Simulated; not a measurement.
```
! title: TaSe2 (R-3m): Migdal–Eliashberg transition temperature
! method: DFT PBEsol, scalar-relativistic, plane waves, PAW; PAW set soft_1
! program: unnamed code
! settings of one run: cutoff 420 eV, 9×9×9 k-mesh, Fermi-Dirac occupations, smearing width 0.25 eV, 12×12×12 scattering mesh, 3×3×3 q-mesh, PAW set soft 1
! cost: 9 runs, 64 min in all on 4 threads of Arm Neoverse V1, shared host (the runs of this entry)
! notes: In doubt: the program doubts the meshes or the phonons of the coupling sums (in some of the runs), which bears on λ, Tc and transport values. The program’s warnings: vibrations at or below zero. A wide smearing, an electronic temperature of thousands of kelvin, holds the lattice stable and may only mask the instability. The resistivity is not converged: the component that moves most changes by 46 % between the two finest meshes at 300 K. No spin–orbit coupling, which matters for Ta. By the run’s own test λ is not converged in the fine mesh: it moves by 2 % between the two finest. The run’s transport test calls it not converged in the mesh; [rest of the remark cut]
! meshes: q 3×3×3, k 9×9×9, scattering 12×12×12
! coupling constant λ: 2.07
! log mean phonon energy ħω_log: 5.57 meV
! Allen–Dynes Tc at μ* = 0.1: 11.9 K
! Allen–Dynes Tc at μ* = 0.13: 10.8 K
! anisotropic Eliashberg Tc at μ* = 0.1: 11.5 K
! anisotropic Eliashberg Tc at μ* = 0.13: 10.4 K
CELL_PARAMETERS angstrom
1.70678 0.98541 6.47766
-1.70678 0.98541 6.47766
0.00000 -1.97082 6.47766
ATOMIC_POSITIONS crystal
Ta 0.00000 0.00000 0.00000
Se 0.24732 0.24732 0.24732
Se 0.75268 0.75268 0.75268
```

[Logs are printed without paths, hosts, clocks, repeated set-up lines and the standing remarks that a program may print on its own settings, such as how far it seeks lower states.]

[Hosts, paths, dates, database ids (printed as entryN), source tags and the programs' standing remarks are cut or masked in the printed files.]
